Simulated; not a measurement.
# hypothetical CoOsPd2: which magnetic order is lowest

Wanted: the moments of hypothetical CoOsPd2 and the energy of each order that was tried.

Calculated with an electronic-structure code; PBE; plane-wave spin-polarised DFT, collinear, default PAW files, relaxation of atoms and cell.

## 1. The structure

It takes space group P4/mmm (No. 123, tetragonal). Conventional cell: a = 3.962 Å, b = 3.962 Å, c = 3.738 Å, α = 90.00°, β = 90.00°, γ = 90.00°. Nearest to Os lie 8 Pd at 2.72 Å and 4 Co at 2.80 Å. Nearest to Co lie 8 Pd at 2.72 Å and 4 Os at 2.80 Å. Nearest to Pd lie 4 Os at 2.72 Å and 4 Co at 2.72 Å and 4 Pd at 2.80 Å. invented: FeNiPt2 (P4/mmm) with Pd for Pt, Co for Ni, Os for Fe. Farther neighbours are not listed.

## 2. Coarse relaxation

Lattice and positions are set free, within the symmetry that the program keeps.

Input file input.yaml:

```yaml
crystal:
  lattice:
    - [3.962326, 0.0, 0.0]
    - [0.0, 3.962326, 0.0]
    - [0.0, 0.0, 3.738132]
  atoms:
    - { symbol: Os, position: [0.0, 0.0, 0.0] }
    - { symbol: Co, position: [0.5, 0.5, 0.0], spin: 2.0 }
    - { symbol: Pd, position: [0.5, 0.0, 0.5] }
    - { symbol: Pd, position: [0.0, 0.5, 0.5] }
magnetization:
  spin_polarized: true
kpoints:
  mp_grid: { grid: [8, 8, 8] }
hamiltonian:
  xc: pbe
scf:
  occupations: { method: fermi_dirac, width: 0.1 }
  lower_state_search: "off"
relax:
  adjacent_minimum: "off"
  f_tol: 0.05
  max_steps: 40
  cell: { stress_tol: 0.5 }
```

Started as:

```console
$ dft run input.yaml --threads 2 --pin off --max-ram 5120MiB --backend cpu --events-out ev --progress --plain --runs-dir out
```

Numbers of over 12 decimals in the logs are rounded to 6 here.

The program printed:

```text
Engine: dft, aarch64-unknown-linux-gnu
Pseudopotentials: kind: paw
Pseudopotential: Os, paw, valence charge 16, recommended cutoff 420 eV (normal), Os.paw
Pseudopotential: Co, paw, valence charge 17, recommended cutoff 420 eV (normal), Co.paw
Pseudopotential: Pd, paw, valence charge 18, recommended cutoff 420 eV (normal), Pd.paw
Functional definition: PBE
  parameter kappa = 0.804
  parameter beta = 0.066725
  exchange = pbe_x(kappa = kappa, mu = beta*pi^2/3)
  correlation = pbe_c(beta = beta)
Crystal: 4 atoms, lattice volume = 58.689 Å³
Basis set: ecut = 420 eV, 1125 PW (Γ), exchange–correlation on 54×54×50 points (8 copies of the dense FFT grid, shifted against one another)
Bands: 43, of which v1, the nominal top of the filled ones, is band 35 counted from 1 (34 counted from 0)
Symmetry: 16 space group operations
Space group: P4/mmm (ITA 123), of the structure as read, at distance tolerance 3.9e-5 Å
Magnetic group: BNS 123.339 (UNI 999), of the structure as read, at distance tolerance 3.9e-5 Å
k-points: 75 of 512
Non-local potential: Os, projectors of the file, l = 0: 3, l = 1: 2, l = 2: 2, l = 3: 1
Non-local potential: Co, projectors of the file, l = 0: 3, l = 1: 2, l = 2: 3, l = 3: 1
Non-local potential: Pd, projectors of the file, l = 0: 2, l = 1: 2, l = 2: 2, l = 3: 1
PAW form: soft (Blöchl's): semilocal exchange-correlation on the pseudo side does not see the compensation charge
PAW one-centre angular grid: Os, 590 points (default); XC on 64 Gauss nodes
PAW one-centre angular grid: Co, 590 points (default); XC on 64 Gauss nodes
PAW one-centre angular grid: Pd, 590 points (default); XC on 64 Gauss nodes
Initial density: superposition of atomic densities (chi_scale 0.1, normalization cell)
Starting moments: Σ|m| = 2 μB on 1 of 4 sites
Initial wavefunctions: pseudopotential atomic-orbital guess
Functional: x = pbe(κ = 0.804, μ = 0.219515), c = pbe(β = 0.066725)
SCF iter   1: F=—  HF=-30469.919200 eV  |F-HF|=—  |Δ(HF+E_count)|=         —  Δρ=3.02e-1 (↑1.71e-1 ↓3.02e-1)  dr2=1.66e2  dr2_m=5.22e0  M=0.433 μB ∫|m|=0.467 μB  β_m=0.30  ethr=3.10e-3  ⟨swp⟩=5.7  Hψ=21511  notcnv=0  defer=25
preconditioner: auto → Kerker (q_TF=auto, 2.803 Å⁻¹)  [metal: Δε(μ)=0.009 eV  Ē_g=7.647 eV  σ=0.100 eV  W_gap=0.02  n_scr=26 (ndim 8)  ℏωp=29.5 eV  f_vac=0.000  D(μ)=7.08/eV (n_scr^D=92)]
spin=Collinear: Kerker preconditioning applied to the charge; magnetization (m = ρ↑ − ρ↓) channel mixes plain (no charge-response kernel on spin).
SCF iter   2: F=—  HF=-30459.811043 eV  |F-HF|=—  |Δ(HF+E_count)|=    1.01e1  Δρ=2.86e-1 (↑1.76e-1 ↓2.86e-1)  dr2=9.46e1  dr2_m=1.85e0  M=2.701 μB ∫|m|=2.731 μB  β_m=1.00  ethr=3.10e-3  ⟨swp⟩=3.6  Hψ=15634  notcnv=0  defer=106
SCF iter   3: F=—  HF=-30456.858743 eV  |F-HF|=—  |Δ(HF+E_count)|=    2.95e0  Δρ=2.31e-1 (↑4.64e-2 ↓2.31e-1)  dr2=4.05e1  dr2_m=6.83e0  M=0.665 μB ∫|m|=0.720 μB  β_m=0.30  ethr=3.10e-3  ⟨swp⟩=3.2  Hψ=16283  notcnv=0  defer=73
SCF iter   4: F=—  HF=-30455.045556 eV  |F-HF|=—  |Δ(HF+E_count)|=    1.81e0  Δρ=6.10e-2 (↑3.10e-2 ↓6.10e-2)  dr2=3.84e0  dr2_m=7.49e-1  M=1.285 μB ∫|m|=1.392 μB  β_m=0.30  ethr=3.10e-3  ⟨swp⟩=2.5  Hψ=9986  notcnv=0  defer=109
SCF iter   5: F=—  HF=-30456.022278 eV  |F-HF|=—  |Δ(HF+E_count)|=   9.77e-1  Δρ=1.97e-1 (↑6.07e-2 ↓1.97e-1)  dr2=4.02e1  dr2_m=3.15e0  M=3.047 μB ∫|m|=3.112 μB  β_m=1.00  ethr=3.10e-3  ⟨swp⟩=2.8  Hψ=11657  notcnv=0  defer=106
SCF iter   6: F=—  HF=-30454.223642 eV  |F-HF|=—  |Δ(HF+E_count)|=    1.80e0  Δρ=5.71e-2 (↑5.71e-2 ↓4.19e-2)  dr2=2.00e-1  dr2_m=1.29e0  M=2.206 μB ∫|m|=2.342 μB  β_m=0.30  ethr=3.10e-3  ⟨swp⟩=2.5  Hψ=9184  notcnv=1  defer=101
SCF iter   7: F=—  HF=-30454.519488 eV  |F-HF|=—  |Δ(HF+E_count)|=   2.96e-1  Δρ=3.95e-2 (↑3.95e-2 ↓3.53e-2)  dr2=3.03e-2  dr2_m=7.49e-1  M=2.172 μB ∫|m|=2.315 μB  β_m=0.30  ethr=2.90e-4  ⟨swp⟩=1.6  Hψ=10210  notcnv=0  defer=97
[...]
SCF iter  25: F=-30454.855517 eV  HF=-30454.855517 eV  |F-HF|=4.44e-10  |Δ(HF+E_count)|=   3.14e-8  Δρ=2.32e-6 (↑5.77e-7 ↓2.32e-6)  dr2=1.62e-9  dr2_m=7.20e-10  M=2.691 μB ∫|m|=2.866 μB  ethr=1.45e-10  ⟨swp⟩=2.7  Hψ=19160  notcnv=0
SCF 1 converged in 25 iterations: F = -30454.855517 eV  dr2 = 1.62e-9
[...]
relax step   1: F+E_penalty+E_count = -30454.85551716 eV  Δ(F+E_penalty+E_count) = +0.000e0 eV  max|allowed force component| = 5.759e-29 eV/Å  Δτ_max = 0.0000 Å  P = -7.931 GPa  Ω = 58.689 Å³  (25 SCF iters, dr2 threshold 1.00e-7 eV, accepted)
[...]
relax step   2: F+E_penalty+E_count = -30455.03741725 eV  Δ(F+E_penalty+E_count) = -1.819e-1 eV  max|allowed force component| = 4.654e-29 eV/Å  Δτ_max = 0.0000 Å  P = +5.754 GPa  Ω = 54.548 Å³  energy of the carried Pulay correction = +2.292e-3 eV  (12 SCF iters, dr2 threshold 4.00e-7 eV, accepted)
[...]
relax step   4: F+E_penalty+E_count = -30455.07180103 eV  Δ(F+E_penalty+E_count) = -3.034e-3 eV  max|allowed force component| = 1.168e-28 eV/Å  Δτ_max = 0.0000 Å  P = +0.217 GPa  Ω = 55.948 Å³  energy of the carried Pulay correction = +1.452e-3 eV  (12 SCF iters, dr2 threshold 4.00e-7 eV, accepted)
[...]
relax step   5: F+E_penalty+E_count = -30455.07043777 eV  Δ(F+E_penalty+E_count) = +1.363e-3 eV  max|allowed force component| = 2.651e-28 eV/Å  Δτ_max = 0.0000 Å  P = +0.268 GPa  Ω = 55.948 Å³  stress off target by 3.07e-1 GPa  SCF on the basis re-selected at this cell (its energy is not comparable with the rows above)  (9 SCF iters)
basis re-selected at this cell: Δ(F+E_penalty+E_count) = +1.363e-3 eV, ΔP = +0.051 GPa vs the last step (what re-selecting the basis moved, of the pressure what is left beyond the Pulay correction that the steps carried, after the strain that the cell walked since its last selection, with what the two solves' SCF thresholds leave and, on support functions, any second-order correction that the steps lacked; it is no measure of the basis error at this ecutwfc). The dense FFT grid was sized anew with the basis: this SCF ran on 27×27×27 points, the steps before it on 27×27×25, so part of this shift can come from that change (see relax.cell in the input reference). [rest of the remark cut]
SCF converged after 9 iterations
Magnetization: 2.3893 μB (35.6946 up, 33.3054 down)
Absolute magnetization: 2.5445 μB (∫|ρ↑−ρ↓|, with the PAW one-centre terms)
Spin contamination: 0.1299 ħ² per cell (⟨S²⟩ above its minimum at these occupations)
Per-site moments (μB) at R_I (Å): [(0.568429, 1.099952), (1.582529, 1.099952), (0.127036, 1.099952), (0.127036, 1.099952)]
Free energy (F): -30455.070438 eV
Harris-Foulkes:  -30455.070438 eV  (|F-HF|=8.29e-10)
Internal energy: -30454.867006 eV  (E = F + TS)
E sigma→0 (E₀):  -30454.968722 eV
Entropy (-TS):   -0.203432 eV (-50.858 meV/atom)
Fermi energy:    20.751113 eV
--- Per-component energies (eV) ---
  E_band       = -615.801285
  E_kinetic    = 2039.205279
  E_local      = -7341.181671  (includes V_loc(G=0)·N_el)
  E_nonlocal   = 886.036759
  E_hartree    = 3033.109488
  E_xc         = -762.073852
  E_vxc        = -911.185125  (∫ρ·V_xc dr)
  E_paw        = -18026.134606  (= ΣΔE_a)
  E_vpaw       = -1354.895049  (= ΣTr[D̂ρ^β])
  E_aug_tail   = 0.000405  (compensation charges beyond the density's cutoff)
  E_ewald      = -10283.828808
  E_smearing   = -0.203432  (= −TS)
  E_closure    = 0.000000  (closes the sum)
  Σ components = -30455.070438   (vs F -30455.070438, Δ=0.00e0)
--- Forces (eV/Å), atoms counted from 1 ---
  atom   1  Os     0.00000000     0.00000000     0.00000000
  atom   2  Co     0.00000000    -0.00000000     0.00000000
  atom   3  Pd    -0.00000000    -0.00000000     0.00000000
  atom   4  Pd     0.00000000     0.00000000     0.00000000
  max |Σ_I F_I| component: 1.51e-28 eV/Å
--- Stress (GPa, compression-positive) ---
        0.306927       0.000000       0.000000
        0.000000       0.306927       0.000000
        0.000000       0.000000       0.189260
  P = ⅓ Tr σ = 0.2677 GPa (2.677 kbar)
--- Relaxed structure (4 steps of the walk, 4 accepted, 1 SCFs on fresh bases) ---
  F+E_penalty+E_count = -30455.07043777 eV   max|allowed force component| = 2.651e-28 eV/Å   (the final SCF, on the basis selected at the relaxed cell)
  cell:  # Å, volume = 55.9483 Å³
    - [3.771073, 0, 0.0]
    - [0, 3.771073, 0.0]
    - [0.0, 0.0, 3.934208]
  atoms:
    - { symbol: Os, position: [0, 0, 0.0] }
    - { symbol: Co, position: [0.500000, 0.500000, 0.0] }
    - { symbol: Pd, position: [0.500000, 0, 0.500000] }
    - { symbol: Pd, position: [0, 0.500000, 0.500000] }
```

Run time: 59 s. Hardware: 2 threads of Arm Neoverse V2, shared host; peak memory 0.55 GiB; 1.9 min of CPU time.

The steps of the relaxation:

| step | energy less that of the first step (eV) | largest force component (eV/Å) | pressure (GPa) | volume (Å³) |
| --- | --- | --- | --- | --- |
| 1 | 0.0000 | 0.0000 | -7.93 | 58.69 |
| 2 | -0.1819 | 0.0000 | 5.75 | 54.55 |
| 3 | -0.2133 | 0.0000 | 0.65 | 55.81 |
| 4 | -0.2163 | 0.0000 | 0.22 | 55.95 |
| 5* | -0.2149 | 0.0000 | 0.27 | 55.95 |

Relaxation steps marked * repeat the geometry before them on a plane-wave basis chosen anew for their cell, so energy and pressure can jump there.

The run keeps the 16 symmetry operations that it works with, so distortions that break them were not tested.

| conventional cell, symmetrised | before | after | change |
| --- | --- | --- | --- |
| a (Å) | 3.962 | 3.771 | -4.8 % |
| b (Å) | 3.962 | 3.771 | -4.8 % |
| c (Å) | 3.738 | 3.934 | +5.2 % |
| volume (Å³/atom) | 14.67 | 13.99 | -4.7 % |

Final coordinates:

```xyz
4
Lattice="3.7711 0.0000 0.0000 0.0000 3.7711 0.0000 0.0000 0.0000 3.9342" Properties=species:S:1:pos:R:3 pbc="T T T"
Os    0.0000    0.0000    0.0000
Co    1.8855    1.8855    0.0000
Pd    1.8855    0.0000    1.9671
Pd    0.0000    1.8855    1.9671
```

The relaxation ends with a pressure of 0.27 GPa.

## 3. Relaxation

This relaxation starts from the cell in which the run before ended, with a plane-wave basis chosen for that cell.

input.yaml, the sections that differ from step 2:

```yaml
crystal:
  lattice:
    - [3.7710726, 0.0, 0.0]
    - [0.0, 3.7710726, 0.0]
    - [0.0, 0.0, 3.93420776]
  atoms:
    - { symbol: Os, position: [0.0, 0.0, 0.0] }
    - { symbol: Co, position: [0.5, 0.5, 0.0], spin: 2.0 }
    - { symbol: Pd, position: [0.5, 0.0, 0.5] }
    - { symbol: Pd, position: [0.0, 0.5, 0.5] }
kpoints:
  mp_grid: { grid: [12, 12, 12] }
relax:
  adjacent_minimum: "off"
  f_tol: 0.01
  max_steps: 60
  cell: {}
# magnetization, hamiltonian, scf: as in step 2
```

The program printed:

```text
[...]
Crystal: 4 atoms, lattice volume = 55.948 Å³
Basis set: ecut = 420 eV, 1085 PW (Γ), exchange–correlation on 54×54×54 points (8 copies of the dense FFT grid, shifted against one another)
Bands: 43, of which v1, the nominal top of the filled ones, is band 35 counted from 1 (34 counted from 0)
Symmetry: 16 space group operations
[...]
k-points: 196 of 1728
[...]
Starting moments: Σ|m| = 2 μB on 1 of 4 sites
[...]
SCF iter   1: F=—  HF=-30470.561296 eV  |F-HF|=—  |Δ(HF+E_count)|=         —  Δρ=3.10e-1 (↑1.76e-1 ↓3.10e-1)  dr2=1.75e2  dr2_m=5.25e0  M=0.384 μB ∫|m|=0.424 μB  β_m=0.30  ethr=3.10e-3  ⟨swp⟩=5.6  Hψ=56209  notcnv=0  defer=67
[...]
SCF iter  23: F=-30455.074295 eV  HF=-30455.074295 eV  |F-HF|=1.14e-8  |Δ(HF+E_count)|=  8.08e-10  Δρ=3.99e-6 (↑1.48e-6 ↓3.99e-6)  dr2=1.18e-8  dr2_m=1.50e-9  M=2.432 μB ∫|m|=2.588 μB  ethr=1.45e-10  ⟨swp⟩=3.0  Hψ=44814  notcnv=0
SCF 1 converged in 23 iterations: F = -30455.074295 eV  dr2 = 1.18e-8
[...]
relax step   1: F+E_penalty+E_count = -30455.07429505 eV  Δ(F+E_penalty+E_count) = +0.000e0 eV  max|allowed force component| = 4.733e-29 eV/Å  Δτ_max = 0.0000 Å  P = +0.271 GPa  Ω = 55.948 Å³  (23 SCF iters, dr2 threshold 1.00e-7 eV, accepted)
[...]
relax step   2: F+E_penalty+E_count = -30455.07429730 eV  Δ(F+E_penalty+E_count) = -2.251e-6 eV  max|allowed force component| = 3.361e-28 eV/Å  Δτ_max = 0.0000 Å  P = -0.151 GPa  Ω = 56.059 Å³  energy of the carried Pulay correction = -6.303e-5 eV  (10 SCF iters, dr2 threshold 2.76e-7 eV, accepted)
[...]
relax step   4: F+E_penalty+E_count = -30455.07437734 eV  Δ(F+E_penalty+E_count) = -3.889e-5 eV  max|allowed force component| = 6.646e-29 eV/Å  Δτ_max = 0.0000 Å  P = -0.010 GPa  Ω = 56.021 Å³  stress off target by 2.89e-2 GPa  SCF on the basis re-selected at this cell (its energy is not comparable with the rows above)  (9 SCF iters)
basis re-selected at this cell: Δ(F+E_penalty+E_count) = -3.889e-5 eV, ΔP = -0.001 GPa vs the last step (what re-selecting the basis moved, of the pressure what is left beyond the Pulay correction that the steps carried, after the strain that the cell walked since its last selection, with what the two solves' SCF thresholds leave and, on support functions, any second-order correction that the steps lacked; it is no m [...]
SCF converged after 9 iterations
Magnetization: 2.4410 μB (35.7205 up, 33.2795 down)
Absolute magnetization: 2.5972 μB (∫|ρ↑−ρ↓|, with the PAW one-centre terms)
[...]
Per-site moments (μB) at R_I (Å): [(0.595655, 1.100798), (1.594191, 1.100798), (0.132041, 1.100798), (0.132041, 1.100798)]
Free energy (F): -30455.074377 eV
[...]
Internal energy: -30454.875313 eV  (E = F + TS)
E sigma→0 (E₀):  -30454.974845 eV
Entropy (-TS):   -0.199065 eV (-49.766 meV/atom)
Fermi energy:    20.715785 eV
[...]
--- Stress (GPa, compression-positive) ---
       -0.000143       0.000000       0.000000
        0.000000      -0.000143       0.000000
        0.000000       0.000000      -0.028914
  P = ⅓ Tr σ = -0.0097 GPa (-0.097 kbar)
--- Relaxed structure (3 steps of the walk, 3 accepted, 1 SCFs on fresh bases) ---
[...]
cell:  # Å, volume = 56.0213 Å³
    - [3.773972, 0, 0.0]
    - [0, 3.773972, 0.0]
    - [0.0, 0.0, 3.933288]
  atoms:
    - { symbol: Os, position: [0, 0, 0.0] }
    - { symbol: Co, position: [0.5, 0.5, 0.0] }
    - { symbol: Pd, position: [0.5, 0, 0.500000] }
    - { symbol: Pd, position: [0, 0.5, 0.500000] }
```

Run time: 1.7 min. Hardware: 2 threads; peak memory 0.85 GiB; 3.3 min of CPU time.

Little changed from the start: no atom moved by 0.005 Å and no cell edge by 0.1 %.

## 4. Order 1, typed as ferro +

A self-consistent run from these starting moments shows which magnetic state they lead to.

All moments start parallel, the simplest order.

input.yaml, the sections that differ from step 3:

```yaml
crystal:
  lattice:
    - [3.77397224, 0.0, 0.0]
    - [0.0, 3.77397224, 0.0]
    - [0.0, 0.0, 3.93328754]
  atoms:
    - { symbol: Os, position: [0.0, 0.0, 0.0] }
    - { symbol: Co, position: [0.5, 0.5, 0.0], spin: 2.0 }
    - { symbol: Pd, position: [0.5, 0.0, 0.5] }
    - { symbol: Pd, position: [0.0, 0.5, 0.5] }
checkpoint:
  write: ground.run
  compress: false
  write_wavefunctions: false
  write_every: 100000
# magnetization, kpoints, hamiltonian, scf: as in step 3
# relax: removed
```

The program printed:

```text
[...]
Crystal: 4 atoms, lattice volume = 56.021 Å³
Basis set: ecut = 420 eV, 1085 PW (Γ)
Bands: 43, of which v1, the nominal top of the filled ones, is band 35 counted from 1 (34 counted from 0)
Symmetry: 16 space group operations
[...]
k-points: 196 of 1728
[...]
Starting moments: Σ|m| = 2 μB on 1 of 4 sites
[...]
SCF iter   1: F=—  HF=-30470.558834 eV  |F-HF|=—  |Δ(HF+E_count)|=         —  Δρ=3.09e-1 (↑1.76e-1 ↓3.09e-1)  dr2=1.75e2  dr2_m=5.25e0  M=0.384 μB ∫|m|=0.425 μB  β_m=0.30  ethr=3.10e-3  ⟨swp⟩=5.6  Hψ=56361  notcnv=0  defer=64
[...]
SCF iter  24: F=-30455.074380 eV  HF=-30455.074380 eV  |F-HF|=1.72e-9  |Δ(HF+E_count)|=  5.60e-10  Δρ=1.70e-6 (↑3.70e-7 ↓1.70e-6)  dr2=2.12e-9  dr2_m=2.52e-10  M=2.441 μB ∫|m|=2.597 μB  ethr=1.54e-11  ⟨swp⟩=1.0  Hψ=35083  notcnv=0
SCF 1 converged in 24 iterations: F = -30455.074380 eV  dr2 = 2.12e-9
[...]
SCF converged after 24 iterations
an eigenvalue changed by more than its tolerance at an iteration that met the thresholds in force, so the SCF went on 1 time: the last check found none over its tolerance
Magnetization: 2.4411 μB (35.7205 up, 33.2795 down)
Absolute magnetization: 2.5972 μB (∫|ρ↑−ρ↓|, with the PAW one-centre terms)
[...]
Per-site moments (μB) at R_I (Å): [(0.595669, 1.100798), (1.594204, 1.100798), (0.132044, 1.100798), (0.132044, 1.100798)]
Free energy (F): -30455.074380 eV
[...]
Internal energy: -30454.875316 eV  (E = F + TS)
E sigma→0 (E₀):  -30454.974848 eV
Entropy (-TS):   -0.199064 eV (-49.766 meV/atom)
Fermi energy:    20.715788 eV
[...]
```

Run time: 47 s. Hardware: 2 threads; peak memory 0.81 GiB.

Site moment by atom:

| atom | site moment (μB) |
| --- | --- |
| Os1 | 0.60 |
| Co2 | 1.59 |
| Pd3 | 0.13 |
| Pd4 | 0.13 |

The run ends ferromagnetic, with moments up to 1.59 μB.

[end of part 1 of 2]

[Logs and program files are shortened in this print: banners, set-up blocks, solver, clock and traceback lines can be left out without a mark of their own.]

[Logs are printed without paths, hosts, clocks, repeated set-up lines and the standing remarks that a program may print on its own settings, such as how far it seeks lower states.]

[Hosts, paths, dates, database ids (printed as entryN), source tags and the programs' standing remarks are cut or masked in the printed files.]

[Where a cell is said to come from a database of computed structures, the database is the Materials Project.]
